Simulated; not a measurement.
**Be2C (Fm-3m): phonons and vibrational spectra**

Wanted: phonon frequencies of Be2C (Fm-3m) and what follows from them.

Program: an electronic-structure code. Level of theory: DFT LDA, scalar-relativistic, plane waves, PAW; PAW set soft_1. Results are calculated unless marked as measured.

This is a report of a sequence of runs, with most program output left out.

The database entry behind the starting cell differs from later determinations by our own check (0.1 to 0.3 % short, probably kX units), so it need not match the best structure at ambient conditions.

**1. Starting point**

It takes space group Fm-3m (No. 225, cubic). Conventional cell: a = 4.330 Å, b = 4.330 Å, c = 4.330 Å, α = 90.00°, β = 90.00°, γ = 90.00°. Be has 4 C at 1.87 Å nearest. Nearest to C lie 8 Be at 1.87 Å. Farther neighbours are not listed.

**2. Rough relaxation**

A rough relaxation comes first, because large forces or stress need no tight tolerances yet.

Input file input.yaml:

```yaml
crystal:
  lattice:
    - [0.0, 2.165, 2.165]
    - [2.165, 0.0, 2.165]
    - [2.165, 2.165, 0.0]
  atoms:
    - { symbol: Be, position: [0.25, 0.25, 0.25] }
    - { symbol: Be, position: [0.75, 0.75, 0.75] }
    - { symbol: C, position: [0.0, 0.0, 0.0] }
kpoints:
  mp_grid: { grid: [8, 8, 8] }
hamiltonian:
  xc: lda
  pseudopotentials: { kind: paw, paw: { folder: soft_1 }, xc_functional: pbe }
scf:
  occupations: { method: gaussian, width: 0.1 }
output:
  forces: true
  stress: true
  eigenvalues: true
relax:
  adjacent_minimum: "off"
  f_tol: 0.05
  max_steps: 80
  cell: { stress_tol: 0.5 }
```

Run with:

```bash
$ dft run input.yaml --threads 4 --pin off --max-ram 10240MiB --backend cpu --events-out ev --progress --plain --runs-dir out
```

Elapsed: 0.73 s, on 4 threads of Intel Xeon Platinum 8488C (Sapphire Rapids), shared host; peak memory 0.4 GiB; 1.9 s of CPU time.

Step by step:

| step | energy less that of the first step (eV) | largest force component (eV/Å) | pressure (GPa) | volume (Å³) |
| --- | --- | --- | --- | --- |
| 1 | 0.0000 | 0.0000 | -8.75 | 20.30 |
| 2 | -0.0175 | 0.0000 | -4.91 | 19.90 |
| 3 | -0.0253 | 0.0000 | 0.28 | 19.41 |
| 4* | -0.0244 | 0.0000 | 0.20 | 19.41 |

Relaxation steps marked * repeat the geometry before them on a plane-wave basis chosen anew for their cell, so energy and pressure can jump there.

Forces are held to the 48 operations that the run works with; a distortion that breaks them can't arise in this run.

| conventional cell, symmetrised | before | after | change |
| --- | --- | --- | --- |
| a (Å) | 4.330 | 4.266 | -1.5 % |
| b (Å) | 4.330 | 4.266 | -1.5 % |
| c (Å) | 4.330 | 4.266 | -1.5 % |
| volume (Å³/atom) | 6.77 | 6.47 | -4.3 % |

The relaxed structure:

```xyz
3
Lattice="0.0000 2.1332 2.1332 2.1332 0.0000 2.1332 2.1332 2.1332 0.0000" Properties=species:S:1:pos:R:3 pbc="T T T"
Be    1.0666    1.0666    1.0666
Be    3.1998    3.1998    3.1998
C     0.0000    0.0000    0.0000
```

Numbers from this step:

| Quantity | Value |
| --- | --- |
| pressure | 0.2034 GPa |
| gap on the k-mesh | 1.207 eV |
| volume per atom | 6.471 Å³ |
| direct gap on mesh | 4.114 eV |

In this step the volume went from 6.77 to 6.47 Å³/atom.

**3. Bringing the structure to rest**

The cell and atoms are relaxed, since residual forces and stress would shift the frequencies.

input.yaml, the sections that differ from step 2:

```yaml
crystal:
  lattice:
    - [0.0, 2.1331970347, 2.1331970347]
    - [2.1331970347, 0.0, 2.1331970347]
    - [2.1331970347, 2.1331970347, 0.0]
  atoms:
    - { symbol: Be, position: [0.25, 0.25, 0.25] }
    - { symbol: Be, position: [0.75, 0.75, 0.75] }
    - { symbol: C, position: [0.0, 0.0, 0.0] }
kpoints:
  mp_grid: { grid: [10, 10, 10] }
scf:
  occupations: { method: gaussian, width: 0.02 }
relax:
  adjacent_minimum: "off"
  f_tol: 0.005
  max_steps: 80
  cell: { stress_tol: 0.05 }
# hamiltonian, output: as in step 2
```

Wall time 0.97 s (4 threads); peak memory 0.39 GiB; 2.6 s of CPU time.

Little changed from the start: no atom moved by 0.005 Å and no cell edge by 0.1 %.

This step gave:

- pressure: 0.004460 GPa
- volume per atom: 6.477 Å³
- direct gap on mesh: 4.112 eV

In this step the volume went from 6.47 to 6.48 Å³/atom.

**4. Relaxing to small forces for the phonons**

Phonons need a cell at rest on their own settings, so the relaxation is repeated with tight tolerances on forces and stress, using the mesh and the filling of the phonon run that follows.

Input file input.yaml:

```yaml
crystal:
  lattice:
    - [0.0, 2.1338466419, 2.1338466419]
    - [2.1338466419, 0.0, 2.1338466419]
    - [2.1338466419, 2.1338466419, 0.0]
  atoms:
    - { symbol: Be, position: [0.25, 0.25, 0.25] }
    - { symbol: Be, position: [0.75, 0.75, 0.75] }
    - { symbol: C, position: [0.0, 0.0, 0.0] }
kpoints:
  mp_grid: { grid: [12, 12, 12] }
hamiltonian:
  xc: lda
  pseudopotentials: { kind: paw, paw: { folder: soft_1 }, xc_functional: pbe }
scf:
  occupations: { method: fixed }
output:
  forces: true
  stress: true
  eigenvalues: true
  write_density: true
  write_potential: true
  elf: true
  volumetric_format: npy
relax:
  adjacent_minimum: "off"
  f_tol: 0.001
  max_steps: 60
  cell: { stress_tol: 0.01 }
```

Elapsed: 0.68 s, on 4 threads; peak memory 0.39 GiB; 1.9 s of CPU time.

Little changed from the start: no atom moved by 0.005 Å and no cell edge by 0.1 %.

This step gave:

| Quantity | Value |
| --- | --- |
| pressure | 0.003091 GPa |

Valence density in the ac plane of a cell with a along [110], b along [-110] and c along [001] of the cube at fractional y = 0.000, with atoms of Be and C within 0.2 Å of it. It is the smooth field of the valence electrons, not physical close to the nuclei.

Values in e/Å³, 7 rows by 16 columns, each cell a mean:
```
1.5 1.2 0.6 0.3 0.3 0.5 0.9 1.4 1.5 1.2 0.6 0.3 0.3 0.5 0.9 1.4
0.5 0.4 0.3 0.2 0.1 0.3 0.4 0.5 0.5 0.4 0.3 0.2 0.1 0.3 0.4 0.5
0.1 0.1 0.2 0.2 0.2 0.2 0.2 0.1 0.1 0.1 0.2 0.2 0.2 0.2 0.2 0.1
0.1 0.1 0.2 0.3 0.3 0.2 0.1 0.1 0.1 0.1 0.2 0.3 0.3 0.2 0.1 0.1
0.2 0.2 0.2 0.2 0.2 0.2 0.2 0.2 0.2 0.2 0.2 0.2 0.2 0.2 0.2 0.2
0.7 0.6 0.4 0.2 0.2 0.3 0.5 0.7 0.7 0.6 0.4 0.2 0.2 0.3 0.5 0.7
1.6 1.3 0.7 0.4 0.3 0.5 1.0 1.6 1.6 1.3 0.7 0.4 0.3 0.5 1.0 1.6
```
Columns run along a (6.0 Å), rows up along c (4.3 Å), edges of the conventional cell, whose origin can differ from the input's. Atoms in or near the plane, at fractional coordinates: Be at (0.25, 0.25), Be at (0.75, 0.25), Be at (0.25, 0.75), Be at (0.75, 0.75), C at (0.00, 0.00), C at (0.50, 0.00).

Electrostatic potential energy in the ac plane of a cell with a along [110], b along [-110] and c along [001] of the cube at fractional y = 0.000, with atoms of Be and C within 0.2 Å of it. With pseudopotentials it is smooth inside the atoms' cores, unlike the true potential.

Ten even steps from '0' (-41 eV) to '9' (11 eV), each cell a mean:
```
03888883016888861
57854587568744786
99731379998511589
99732479998522589
99876799999866899
99998999999988999
99988899999988999
99854589999744799
99731379998511589
88732478888522688
25876785237866873
02898982005988950
```
Columns run along a (6.0 Å; values clipped at the 3rd and 97th percentile), rows up along c (4.3 Å), edges of the conventional cell, whose origin can differ from the input's. Atoms in or near the plane, at fractional coordinates: Be at (0.25, 0.25), Be at (0.75, 0.25), Be at (0.25, 0.75), Be at (0.75, 0.75), C at (0.00, 0.00), C at (0.50, 0.00).

ELF in the ac plane of a cell with a along [110], b along [-110] and c along [001] of the cube at fractional y = 0.000, with atoms of Be and C within 0.2 Å of it. It is the smooth field of the valence electrons, not physical close to the nuclei.

Values, 7 rows by 16 columns, each cell a mean:
```
0.47 0.73 0.77 0.44 0.30 0.64 0.78 0.56 0.47 0.73 0.77 0.44 0.30 0.64 0.78 0.56
0.64 0.61 0.39 0.06 0.02 0.23 0.55 0.63 0.64 0.61 0.39 0.06 0.02 0.23 0.55 0.63
0.16 0.16 0.15 0.14 0.15 0.16 0.17 0.17 0.16 0.16 0.15 0.14 0.15 0.16 0.17 0.17
0.05 0.09 0.21 0.32 0.35 0.26 0.14 0.06 0.05 0.09 0.21 0.32 0.35 0.26 0.14 0.06
0.28 0.25 0.17 0.08 0.07 0.11 0.21 0.27 0.28 0.25 0.17 0.08 0.07 0.11 0.21 0.27
0.70 0.71 0.53 0.14 0.05 0.34 0.68 0.72 0.70 0.71 0.53 0.14 0.05 0.34 0.68 0.72
0.29 0.65 0.77 0.51 0.39 0.69 0.77 0.44 0.29 0.65 0.77 0.51 0.39 0.69 0.77 0.44
```
Columns run along a (6.0 Å), rows up along c (4.3 Å), edges of the conventional cell, whose origin can differ from the input's. Atoms in or near the plane, at fractional coordinates: Be at (0.25, 0.25), Be at (0.75, 0.25), Be at (0.25, 0.75), Be at (0.75, 0.75), C at (0.00, 0.00), C at (0.50, 0.00).

The forces vanish by symmetry and the pressure is 0.003 GPa, within the tolerances set. The cell now holds 6.48 Å³/atom.

**5. Linear response at the zone centre**

The zone centre comes first: it holds the modes that light can see, as far as symmetry allows. The response to a homogeneous field gives the Born charges and the dielectric tensor, and its change with displacement the Raman tensors.

input.yaml, the sections that differ from step 4:

```yaml
output:
  eigenvalues: true
phonons:
  method: dfpt
  dielectric: true
  rigid_motions: translations
  raman: true
# crystal, kpoints, hamiltonian, scf: as in step 4
# relax: removed
```

It took 22 s on 4 threads; peak memory 0.83 GiB; 81 s of CPU time.

Numbers from this step:

| Quantity | Value |
| --- | --- |
| sum-rule residual before enforcement | 4.03e-5 eV/Å² |
| miss of the charge sum rule | 3.32e-4 e |
| estimated error of the dielectric tensor | 0.01883 |
| estimated error of the Born charges | 0.01039 e |
| point group | m-3m |
| highest optical mode at the zone centre (no LO-TO term) | 722.3 cm⁻¹ |
| lowest optical zone-centre mode | 675.0 cm⁻¹ |
| mean high-frequency dielectric constant | 6.837 |
| largest Born charge (third of the trace) | -3.040 e |
| mean static dielectric constant | 13.96 |
| top of the zone-centre spectrum with the field | 964.6 cm⁻¹ |

Without the LO-TO term. Patterns of degenerate modes are one choice out of their space. The modes at Γ (shares of kinetic energy by element, %):

| mode | frequency (cm⁻¹) | symmetry | Be % | C % |
| --- | --- | --- | --- | --- |
| 1 | 0.0 | acoustic | 60 | 40 |
| 2 | 0.0 | acoustic | 60 | 40 |
| 3 | 0.0 | acoustic | 60 | 40 |
| 4 | 675.0 | T1u | 40 | 60 |
| 5 | 675.0 | T1u | 40 | 60 |
| 6 | 675.0 | T1u | 40 | 60 |
| 7 | 722.3 | T2g | 100 | 0 |
| 8 | 722.3 | T2g | 100 | 0 |
| 9 | 722.3 | T2g | 100 | 0 |

Displacements in mode 5 (675.0 cm⁻¹), the largest set to 1:
```
Be1  0.00 -0.44 -0.67
Be2  0.00 -0.44 -0.67
C3   0.00  0.67  1.00
```

Displacements in mode 8 (722.3 cm⁻¹), the largest set to 1:
```
Be1  0.00 -0.12  1.00
Be2  0.00  0.12 -1.00
C3   0.00  0.00  0.00
```

Optical modes at the zone centre, without and with the macroscopic field of the longitudinal modes; each column is sorted by frequency, so a row need not hold one and the same mode. Modes with and without the field, by row:

| rank among optical modes | no field (cm⁻¹) | q along (1, 0, 0) (cm⁻¹) |
| --- | --- | --- |
| 1 | 675 | 675 |
| 2 | 675 | 675 |
| 3 | 675 | 722.3 |
| 4 | 722.3 | 722.3 |
| 5 | 722.3 | 722.3 |
| 6 | 722.3 | 964.6 |

Born charge (rows field, columns displacement) (e), principal values of the symmetric part by kind of site:

| atom | atoms with these values | low | middle | high | mean |
| --- | --- | --- | --- | --- | --- |
| Be1 | 2 | 1.52 | 1.52 | 1.52 | 1.52 |
| C3 | 1 | -3.04 | -3.04 | -3.04 | -3.04 |

In full for Be1:

```
1.52 0.00 0.00
0.00 1.52 0.00
0.00 0.00 1.52
```

High-frequency dielectric tensor:

```
6.84 0.00 0.00
0.00 6.84 0.00
0.00 0.00 6.84
```

Static dielectric tensor (ions relaxed, fixed cell):

```
13.96  0.00  0.00
 0.00 13.96  0.00
 0.00  0.00 13.96
```

Transverse modes. Lines of the infrared spectrum (strongest = 100):

| position (cm⁻¹) | label | relative intensity |
| --- | --- | --- |
| 675 | T1u | 100 |
| 722 | T2g | 0.0 |

Activity x (w_L - w)^4 (n + 1)/w, 532 nm, 300 K; modes without the macroscopic field alone. Raman lines, with heights relative to the strongest:

| position (cm⁻¹) | label | relative intensity |
| --- | --- | --- |
| 675 | T1u | 0.0 |
| 722 | T2g | 100 |

Before it was imposed, the acoustic sum rule was missed by 4.0e-5 eV/Å² and the charge sum rule by 3.3e-4 e. Small misses are needed for a sound result but don't prove that mesh and cutoff are converged. The lowest optical mode is real, 675 cm⁻¹.

**6. Response at finite wavevector**

Stability and thermal properties need the whole zone. Linear response on a 4×4×4 q mesh gives force constants as far as a supercell of that size would, and the tensors from the zone-centre run are typed in so that the long-range dipole term is interpolated apart.

input.yaml, the sections that differ from step 5:

```yaml
phonons:
  method: dfpt
  qmesh: [4, 4, 4]
  temperatures: { t_max: 1000, t_step: 50 }
  qpath:
    path:
      - [[0.0, 0.0, 0.0], [0.5, 0.0, 0.5], [0.625, 0.25, 0.625]]
      - [[0.375, 0.375, 0.75], [0.0, 0.0, 0.0], [0.5, 0.5, 0.5], [0.5, 0.25, 0.75], [0.5, 0.0, 0.5]]
    npoints: 10
  non_analytic_term:
    high_frequency_dielectric_tensor: [[6.8374, 0.0, 0.0], [0.0, 6.8374, 0.0], [0.0, 0.0, 6.8374]]
    born_effective_charges:
      - { species: Be, tensor: [[1.52, 0.0, 0.0], [0.0, 1.52, 0.0], [0.0, 0.0, 1.52]] }
      - { species: Be, tensor: [[1.52, 0.0, 0.0], [0.0, 1.52, 0.0], [0.0, 0.0, 1.52]] }
      - { species: C, tensor: [[-3.0401, 0.0, 0.0], [0.0, -3.0401, 0.0], [0.0, 0.0, -3.0401]] }
    source: "zone-centre run at this cell"
# crystal, kpoints, hamiltonian, scf, output: as in step 5
```

Run time: 43 s. Hardware: 4 threads; peak memory 1.1 GiB; 2.6 min of CPU time.

Numbers from this step:

* sum-rule residual before enforcement: 4.34e-5 eV/Å²
* lowest frequency on the path: 0 cm⁻¹
* highest frequency on the path or at a solved wavevector: 990.5 cm⁻¹
* mean frequency: 640 cm⁻¹
* Debye temperature (second moment): 1228 K
* logarithmic mean frequency: 615 cm⁻¹
* lowest mode on the q mesh (acoustic modes at Γ apart): 304.6 cm⁻¹
* zero-point energy per atom: 119.0 meV
* heat capacity at 300 K: 12.26 J/(mol atoms K)
* vibrational entropy at 300 K: 6.049 J/(mol atoms K)

Frequencies (cm⁻¹) solved at each irreducible wavevector; negative means imaginary. Frequencies by wavevector, by row:

| q in reciprocal lattice units | star | mode 1 | mode 2 | mode 3 | mode 4 | mode 5 | mode 6 | mode 7 | mode 8 | mode 9 |
| --- | --- | --- | --- | --- | --- | --- | --- | --- | --- | --- |
| 0 0 0 | 1 | 0 | 0 | 0 | 675 | 675 | 675 | 722.3 | 722.3 | 722.3 |
| 0 0 0.25 | 8 | 304.6 | 304.6 | 449.1 | 671.9 | 671.9 | 694.1 | 694.1 | 722.2 | 946.8 |
| 0 0 -0.5 | 4 | 431.8 | 431.8 | 627.4 | 627.4 | 652.8 | 701.6 | 701.6 | 817.5 | 821.5 |
| 0 0.25 0.25 | 6 | 305.8 | 305.8 | 549.8 | 601.4 | 670.9 | 670.9 | 731.7 | 731.7 | 984.5 |
| 0 0.25 -0.5 | 24 | 431.1 | 473.2 | 513.7 | 623.5 | 678.3 | 735.7 | 737 | 759.7 | 912.7 |
| 0 0.25 -0.25 | 12 | 394.6 | 490.7 | 563.7 | 614.8 | 634.4 | 717.6 | 718.7 | 764.3 | 903.7 |
| 0 -0.5 -0.5 | 3 | 427.4 | 427.4 | 446.7 | 627.5 | 627.5 | 756.7 | 756.7 | 803.2 | 978.1 |
| 0.25 -0.5 -0.25 | 6 | 411.9 | 467.7 | 601.6 | 601.6 | 675 | 751 | 751 | 831.8 | 845.9 |

Interpolated from a 4×4×4 q mesh, with the LO-TO term (at Γ the limit along the path; where Γ stands inside the path, tables give the limit on arrival). The phonon branches at the labelled points (cm⁻¹):

| point | branch 1 | branch 2 | branch 3 | branch 4 | branch 5 | branch 6 | branch 7 | branch 8 | branch 9 |
| --- | --- | --- | --- | --- | --- | --- | --- | --- | --- |
| Γ | 0 | 0 | 0 | 675 | 675 | 722 | 722 | 722 | 965 |
| halfway | 306 | 306 | 550 | 601 | 671 | 671 | 732 | 732 | 984 |
| X | 427 | 427 | 447 | 628 | 628 | 757 | 757 | 803 | 978 |
| halfway | 432 | 440 | 463 | 619 | 662 | 750 | 754 | 798 | 956 |
| U | 433 | 472 | 512 | 595 | 725 | 738 | 747 | 781 | 905 |
| jump to K | 433 | 472 | 512 | 595 | 725 | 738 | 747 | 781 | 905 |
| halfway | 333 | 399 | 513 | 617 | 668 | 705 | 707 | 741 | 934 |
| Γ | 0 | 0 | 0 | 675 | 675 | 722 | 722 | 722 | 965 |
| halfway | 305 | 305 | 449 | 672 | 672 | 694 | 694 | 722 | 947 |
| L | 432 | 432 | 627 | 627 | 653 | 702 | 702 | 818 | 822 |
| halfway | 456 | 468 | 562 | 621 | 672 | 681 | 767 | 805 | 854 |
| W | 412 | 468 | 602 | 602 | 675 | 751 | 751 | 832 | 846 |
| halfway | 417 | 460 | 487 | 649 | 652 | 733 | 772 | 792 | 934 |
| X | 427 | 427 | 447 | 628 | 628 | 757 | 757 | 803 | 978 |

(Part 1 of 2 ends here.)

[Logs are printed without paths, hosts, clocks, repeated set-up lines and the standing remarks that a program may print on its own settings, such as how far it seeks lower states.]

[Hosts, paths, dates, database ids (printed as entryN), source tags and the programs' standing remarks are cut or masked in the printed files.]
